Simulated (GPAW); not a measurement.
**SiC (Moissanite 3C): what the settings do to the optical spectrum**

Aim: to see which settings the spectrum of SiC (Moissanite 3C) depends on, and what each costs.

Calculated with GPAW 26.7.0; DFT, LDA, plane-wave PAW (GPAW data sets), scalar-relativistic, RPA, optical limit.

This is a report of a sequence of runs, with most program output left out.

## Step 1: The structure

The structure is cubic, space group F-43m (No. 216). The conventional cell has a = 4.358 Å, b = 4.358 Å, c = 4.358 Å, α = 90.00°, β = 90.00°, γ = 90.00°. Nearest to Si lie 4 C at 1.89 Å. C has 4 Si at 1.89 Å nearest. Farther neighbours are not listed.

## Step 2: Ground state

The self-consistent density comes first; it also tells whether there is a gap, which decides the occupations and the need for a Drude term.

This step: DFT, LDA, plane-wave PAW (GPAW data sets), scalar-relativistic, ground state (GPAW 26.7.0).

Contents of gs.py:

```python
from ase import Atoms
from ase.dft.bandgap import bandgap
from gpaw import GPAW, PW, FermiDirac

atoms = Atoms(['Si', 'C'],
              cell=[[0.000000000000, 2.179000000000, 2.179000000000],
                    [2.179000000000, 0.000000000000, 2.179000000000],
                    [2.179000000000, 2.179000000000, 0.000000000000]],
              scaled_positions=[[0.000000000000, 0.000000000000, 0.000000000000],
                                [0.750000000000, 0.750000000000, 0.750000000000]],
              pbc=[True, True, True])
atoms.calc = GPAW(mode=PW(500), xc='LDA', kpts={'size': (9, 9, 9), 'gamma': True},
                  occupations=FermiDirac(0.05), maxiter=150, txt='gs.txt')
print('energy (eV)', atoms.get_potential_energy())
print('Fermi level (eV)', atoms.calc.get_fermi_level())
print('valence electrons', atoms.calc.get_number_of_electrons())
print('gap (eV)', bandgap(atoms.calc, output=None)[0])
print('direct gap (eV)', bandgap(atoms.calc, direct=True, output=None)[0])
atoms.calc.write('gs.gpw')
```

The run is started by

```bash
> OMP_NUM_THREADS=1 python gs.py
```

Wall time 3.5 s (1 thread of Arm Neoverse V1, shared host); peak memory 0.12 GiB.

Numbers from this step:

* energy: -16.59 eV
* Fermi energy: 8.738 eV
* gap on the k-mesh: 1.457 eV
* direct gap on the mesh: 4.586 eV
* electrons: 8

There is a gap, 1.46 eV on this mesh (points off the mesh can give less), so no carriers' term is needed.

## Step 3: Bands for the response

The response needs many more empty bands than the density does.

This step: DFT, LDA, plane-wave PAW (GPAW data sets), scalar-relativistic, bands at fixed density (GPAW 26.7.0).

Contents of nscf.py:

```python
from ase.dft.bandgap import bandgap
from gpaw import GPAW, FermiDirac

calc = GPAW('gs.gpw').fixed_density(kpts={'size': (16, 16, 16), 'gamma': True}, nbands=23, convergence={'bands': 17},
                                    occupations=FermiDirac(0.001), txt='nscf.txt')
print('gap (eV)', bandgap(calc, output=None)[0])
print('direct gap (eV)', bandgap(calc, direct=True, output=None)[0])
print('top band over the Fermi level (eV)', min(calc.get_eigenvalues(kpt=k)[16] for k in range(len(calc.get_ibz_k_points()))) - calc.get_fermi_level())
calc.write('full.gpw', mode='all')
```

The run is started by

```bash
> OMP_NUM_THREADS=1 python nscf.py
```

Run time: 21 s. Hardware: 1 thread; peak memory 0.17 GiB.

This step gave:

| Property | Result |
| --- | --- |
| gap on the k-mesh | 1.313 eV |
| direct gap on the mesh | 4.508 eV |

## Step 4: Dielectric function, RPA

Transitions between filled and empty bands, summed over the zone, give the optical response, so mesh, band count and broadening shape it.

The induced potential is part of this response.

This step: DFT, LDA, plane-wave PAW (GPAW data sets), scalar-relativistic, RPA, optical limit (GPAW 26.7.0).

Contents of df.py:

```python
from gpaw.response.df import DielectricFunction

df = DielectricFunction('full.gpw', frequencies={'type': 'nonlinear', 'domega0': 0.03, 'omega2': 8},
                        ecut=80,
                        eta=0.15,
                        nbands=17,
                        txt='df.txt')
for direction in ['x']:
    df.get_dielectric_function(xc='RPA', direction=direction, filename=f'df_{direction}.csv')
```

The run is started by

```bash
> OMP_NUM_THREADS=1 python df.py
```

The job ended after 4.1 s (1 thread; peak memory 0.21 GiB).

This step gave:

- electronic dielectric constant ε∞, mean over x, y and z (by symmetry where fewer were run): 6.719
- main peak of Im epsilon, first axis: 6.824 eV
- centre of weight of the strongest loss peak in the window: 22.73 eV

The Im ε, E ∥ x has structure finer than the step of the table below, so its rows give means over 0.5 eV, whole bins alone (the curve runs from 0 to 26.9 eV). Peaks (eV: height): 6.82: 20.2, 8.21: 13.3.

Values under the direct gap are tails of Lorentzian lines. Im ε, E ∥ x against photon energy; means over each step:

| photon energy (eV) | Im ε, E ∥ x |
| --- | --- |
| 0.5 | 0.0163 |
| 1.0 | 0.0337 |
| 1.5 | 0.0537 |
| 2.0 | 0.0784 |
| 2.5 | 0.111 |
| 3.0 | 0.159 |
| 3.5 | 0.238 |
| 4.0 | 0.413 |
| 4.5 | 1.27 |
| 5.0 | 3.10 |
| 5.5 | 5.89 |
| 6.0 | 9.27 |
| 6.5 | 16.1 |
| 7.0 | 16.8 |
| 7.5 | 10.4 |
| 8.0 | 11.5 |
| 8.5 | 10.5 |
| 9.0 | 8.93 |
| 9.5 | 7.56 |
| 10.0 | 6.22 |
| 10.5 | 4.45 |
| 11.0 | 3.23 |
| 11.5 | 3.61 |
| 12.0 | 3.05 |
| 12.5 | 2.31 |
| 13.0 | 2.01 |
| 13.5 | 1.88 |
| 14.0 | 1.64 |
| 14.5 | 1.51 |
| 15.0 | 1.30 |
| 15.5 | 1.18 |
| 16.0 | 1.06 |
| 16.5 | 0.786 |
| 17.0 | 0.671 |
| 17.5 | 0.618 |
| 18.0 | 0.563 |
| 18.5 | 0.517 |
| 19.0 | 0.402 |
| 19.5 | 0.371 |
| 20.0 | 0.321 |
| 20.5 | 0.287 |
| 21.0 | 0.249 |
| 21.5 | 0.228 |
| 22.0 | 0.274 |
| 22.5 | 0.286 |
| 23.0 | 0.245 |
| 23.5 | 0.267 |
| 24.0 | 0.262 |
| 24.5 | 0.233 |
| 25.0 | 0.178 |
| 25.5 | 0.164 |
| 26.0 | 0.132 |
| 26.5 | 0.113 |

## Step 5: Long-range kernel, α = 0.35 with scissors of 0.5 eV

A model kernel that shifts strength to the edge, as excitons do.

This step: DFT, LDA, plane-wave PAW (GPAW data sets), scalar-relativistic, linear-response TDDFT with the long-range kernel, α = 0.35, optical limit (GPAW 26.7.0).

df.py, as its differences from that of step 4:

```diff
@@ -6,4 +6,5 @@
                         nbands=17,
+                        eshift=0.5,
                         txt='df.txt')
 for direction in ['x']:
-    df.get_dielectric_function(xc='RPA', direction=direction, filename=f'df_{direction}.csv')
+    df.get_dielectric_function(xc='LR0.35', direction=direction, filename=f'df_{direction}.csv')
```

The run is started by

```bash
> OMP_NUM_THREADS=1 python df.py
```

Run time: 4.5 s. Hardware: 1 thread; peak memory 0.21 GiB.

Read-outs, printed or worked out from the files:

```
electronic dielectric constant ε∞, mean over x, y and z (by symmetry where fewer were run) : 7.333
main peak of Im epsilon, first axis                                                        : 6.874 eV
centre of weight of the strongest loss peak in the window                                  : 23.19 eV
```

The Im ε has structure finer than the step of the table below, so its rows give means over 1 eV, whole bins alone (the curve runs from 0 to 26.9 eV). Peaks (eV: height): base run 6.8: 20.2, 8.2: 13.3; long-range kernel, α = 0.35 with scissors of 0.5 eV 6.9: 25.3.

The runs together. Table of Im ε by photon energy; means over each step:

| photon energy (eV) | base run | long-range kernel, α = 0.35 with scissors of 0.5 eV |
| --- | --- | --- |
| 1 | 0.0340 | 0.0381 |
| 2 | 0.0794 | 0.0883 |
| 3 | 0.162 | 0.176 |
| 4 | 0.486 | 0.408 |
| 5 | 3.30 | 2.78 |
| 6 | 9.76 | 12.9 |
| 7 | 15.5 | 21.0 |
| 8 | 11.2 | 9.91 |
| 9 | 8.83 | 8.77 |
| 10 | 6.14 | 5.78 |
| 11 | 3.49 | 3.52 |
| 12 | 3.02 | 2.84 |
| 13 | 2.06 | 1.94 |
| 14 | 1.66 | 1.59 |
| 15 | 1.32 | 1.30 |
| 16 | 1.04 | 1.04 |
| 17 | 0.678 | 0.724 |
| 18 | 0.565 | 0.555 |
| 19 | 0.417 | 0.463 |
| 20 | 0.326 | 0.340 |
| 21 | 0.252 | 0.265 |
| 22 | 0.269 | 0.225 |
| 23 | 0.257 | 0.264 |
| 24 | 0.263 | 0.246 |
| 25 | 0.183 | 0.216 |
| 26 | 0.136 | 0.154 |

ε∞ goes from 6.72 to 7.33, the main peak goes from 6.82 to 6.87 eV and the centre of weight of the strongest loss peak goes from 22.7 to 23.2 eV, at about the same cost with the bands' step included (this step alone took 4.5 s, against 4.1 s). Kernel and scissors change together here, so their effects are mixed.

## Step 6: Tetrahedron sum

Another way to do the sum over the zone.

This step: DFT, LDA, plane-wave PAW (GPAW data sets), scalar-relativistic, RPA, optical limit (GPAW 26.7.0).

Contents of df.py:

```python
from gpaw.response.df import DielectricFunction

df = DielectricFunction('full.gpw', frequencies={'type': 'nonlinear', 'domega0': 0.03, 'omega2': 8},
                        ecut=80,
                        eta=0.15,
                        nbands=17,
                        integrationmode='tetrahedron integration',
                        txt='df.txt')
for direction in ['x']:
    df.get_dielectric_function(xc='RPA', direction=direction, filename=f'df_{direction}.csv')
```

The run is started by

```bash
> OMP_NUM_THREADS=1 python df.py
```

The job ended after 7.1 s (1 thread; peak memory 0.22 GiB).

This step gave:

* electronic dielectric constant ε∞, mean over x, y and z (by symmetry where fewer were run): 6.668
* main peak of Im epsilon, first axis: 6.827 eV
* centre of weight of the strongest loss peak in the window: 22.88 eV

The tetrahedron sum gives smoother curves; where it departs from the point sum, at least one of the two isn't converged on this mesh.

The Im ε has structure finer than the step of the table below, so its rows give means over 1 eV, whole bins alone (the curve runs from 0 to 26.9 eV). Peaks (eV: height): base run 6.8: 20.2, 8.2: 13.3; tetrahedron sum 6.8: 21.6, 8.3: 12.0.

The runs together. The Im ε by photon energy; means over each step:

```
photon energy (eV)  base run  tetrahedron sum
                 1    0.0340           0.0328
                 2    0.0794           0.0759
                 3     0.162            0.152
                 4     0.486            0.389
                 5      3.30             2.80
                 6      9.76             9.17
                 7      15.5             16.5
                 8      11.2             10.5
                 9      8.83             9.30
                10      6.14             6.20
                11      3.49             3.91
                12      3.02             2.91
                13      2.06             2.18
                14      1.66             1.67
                15      1.32             1.38
                16      1.04             1.02
                17     0.678            0.696
                18     0.565            0.563
                19     0.417            0.435
                20     0.326            0.326
                21     0.252            0.255
                22     0.269            0.264
                23     0.257            0.262
                24     0.263            0.262
                25     0.183            0.186
                26     0.136            0.135
```

ε∞ goes from 6.72 to 6.67, the main peak hardly moves (6.824 to 6.827 eV) and the centre of weight of the strongest loss peak goes from 22.7 to 22.9 eV, at about the same cost with the bands' step included (this step alone took 7.1 s, against 4.1 s).

## Step 7: Fewer bands

The geometry of step 4 again, with the band count changed.

How many empty bands does the window need?

df.py, as its differences from that of step 6:

```diff
@@ -5,4 +5,3 @@
                         eta=0.15,
-                        nbands=17,
-                        integrationmode='tetrahedron integration',
+                        nbands=8,
                         txt='df.txt')
```

The run is started by

```bash
> OMP_NUM_THREADS=1 python df.py
```

Elapsed: 3.4 s, on 1 thread; peak memory 0.21 GiB.

Read-outs, printed or worked out from the files:

- electronic dielectric constant ε∞, mean over x, y and z (by symmetry where fewer were run): 6.599
- main peak of Im epsilon, first axis: 6.826 eV

The runs together. The Im ε by photon energy; read off at these points:

```
photon energy (eV)  base run  fewer bands
               0.0         0            0
               1.0    0.0336       0.0335
               2.0    0.0781       0.0779
               3.0     0.157        0.157
               4.0     0.397        0.396
               5.0      2.93         2.91
               6.0      9.32         9.27
               6.8      20.1         20.1
               7.0      18.0         18.1
               8.0      10.8         10.8
               8.2      13.2         13.2
               9.0      8.93         9.08
              10.0      6.39         6.68
              11.0      3.09         3.38
              12.0      3.02         2.93
              13.0      1.99         1.76
              14.0      1.66            -
              15.0      1.27            -
              16.0      1.07            -
              17.0     0.673            -
              18.0     0.558            -
              19.0     0.385            -
              20.0     0.319            -
              21.0     0.249            -
              22.0     0.276            -
              23.0     0.236            -
              24.0     0.260            -
              25.0     0.175            -
              26.0     0.129            -
```

ε∞ goes from 6.72 to 6.60 and the main peak hardly moves (6.824 to 6.826 eV), at about the same cost with the bands' step included (this step alone took 3.4 s, against 4.1 s).

## Step 8: Runs side by side

Times include the step that made the bands; memory is that of the last step alone.

Times are for 1 thread of Arm Neoverse V1, shared host. The runs compared:

```
no.                                                  run  electronic dielectric constant ε∞, mean over x, y and z (by symmetry where fewer were run)  main peak of Im epsilon, first axis (eV)  time  memory (GiB)
  1                             dielectric function, RPA                                                                                       6.719                                     6.824  25 s          0.21
  2  long-range kernel, α = 0.35 with scissors of 0.5 eV                                                                                       7.333                                     6.874  25 s          0.21
  3                                      tetrahedron sum                                                                                       6.668                                     6.827  28 s          0.22
  4                                          fewer bands                                                                                       6.599                                     6.826  24 s          0.21
```

## Step 9: Results

```json
{"electronic dielectric constant ε∞, mean over x, y and z (by symmetry where fewer were run) (RPA)": "6.72", "main peak of Im epsilon, first axis": "6.82 eV", "centre of weight of the strongest loss peak in the window, first axis": "22.7 eV"}
```

In words: ε∞ moves most in “long-range kernel, α = 0.35 with scissors of 0.5 eV” (+9 %) and “fewer bands” (-2 %). It changes by under 1 % in “tetrahedron sum”. On the mesh the gap is 1.31 eV and the least direct gap 4.51 eV, so on this mesh the band edges lie at different points. Across the runs of step 8 the electronic dielectric constant ε∞, mean over x, y and z (by symmetry where fewer were run) runs from 6.60 (fewer bands) to 7.33 (long-range kernel, α = 0.35 with scissors of 0.5 eV). In the base spectrum excitons and phonon-assisted transitions are missing; LDA gaps are as a rule too small, which pulls the onset down and ε∞ up. Long-range and bootstrap kernels model the attraction of electron and hole only roughly. The sum runs over mesh points, so small or evenly spaced maxima can still be ripples of the mesh. The curves end at 27 eV, about where the summed bands run out.

[Machine, clock and banner lines and Python warnings are left out of the logs.]

[Logs are printed without paths, hosts, clocks, repeated set-up lines and the standing remarks that a program may print on its own settings, such as how far it seeks lower states.]

[Hosts, paths, dates, database ids (printed as entryN), source tags and the programs' standing remarks are cut or masked in the printed files.]
